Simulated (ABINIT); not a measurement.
An input for ABINIT 10.8.3 (MgO (P6_3mc)):

```
acell 3*1.0 Angstrom
rprim 
  3.307786986490 0.000000000027 0.000000000000
  -1.653893493269 2.864627560595 0.000000000000
  0.000000000000 0.000000000000 4.982881670000
ntypat 2
znucl 12 8
natom 4
typat 1 1 2 2
xred 
  0.333333333333 0.666666666667 0.002159740000
  0.666666666667 0.333333333333 0.502159740000
  0.333333333333 0.666666666667 0.402440260000
  0.666666666667 0.333333333333 0.902440260000
pp_dirpath "pseudos"
pseudos "Mg.upf, O.upf"
ecut 38
ngkpt 3 3 4
nshiftk 1
shiftk 0 0 0
kptopt 1
chksymbreak 0
istwfk *1
occopt 1
irdwfk 1
optdriver 3
nband 873
ecuteps 18.4
inclvkb 2
awtr 1
symchi 1
indata_prefix "in"
outdata_prefix "out"
tmpdata_prefix "tmp"
```

```sh
OMP_NUM_THREADS=1 mpirun -n 4 abinit run.abi > log
```

Estimate wall time and host memory on 4 MPI ranks of Arm Neoverse V2, shared host.

It took 30 min; on shared hardware allow 15 min to 60 min. Peak host memory was 5.6 GiB.

[Paths, hosts, dates, memory and timing lines, banners, echoed tables and standing remarks are left out of the program output.]

[Logs are printed without paths, hosts, clocks, repeated set-up lines and the standing remarks that a program may print on its own settings, such as how far it seeks lower states.]

[Runs of the session that timed out or met a known fault of the program may be left out.]

[Hosts, paths, dates, database ids (printed as entryN), source tags and the programs' standing remarks are cut or masked in the printed files.]

[G0W0 gaps are taken among the corrected bands and points alone; a level outside them can change the order at an edge.]

[Where the unnamed code stands beside ABINIT at settings called matched, ABINIT's density can come from a denser mesh and the files from another edition; pairs whose starting gaps differed by over 0.03 eV were left out, so agreement reads better than it is.]
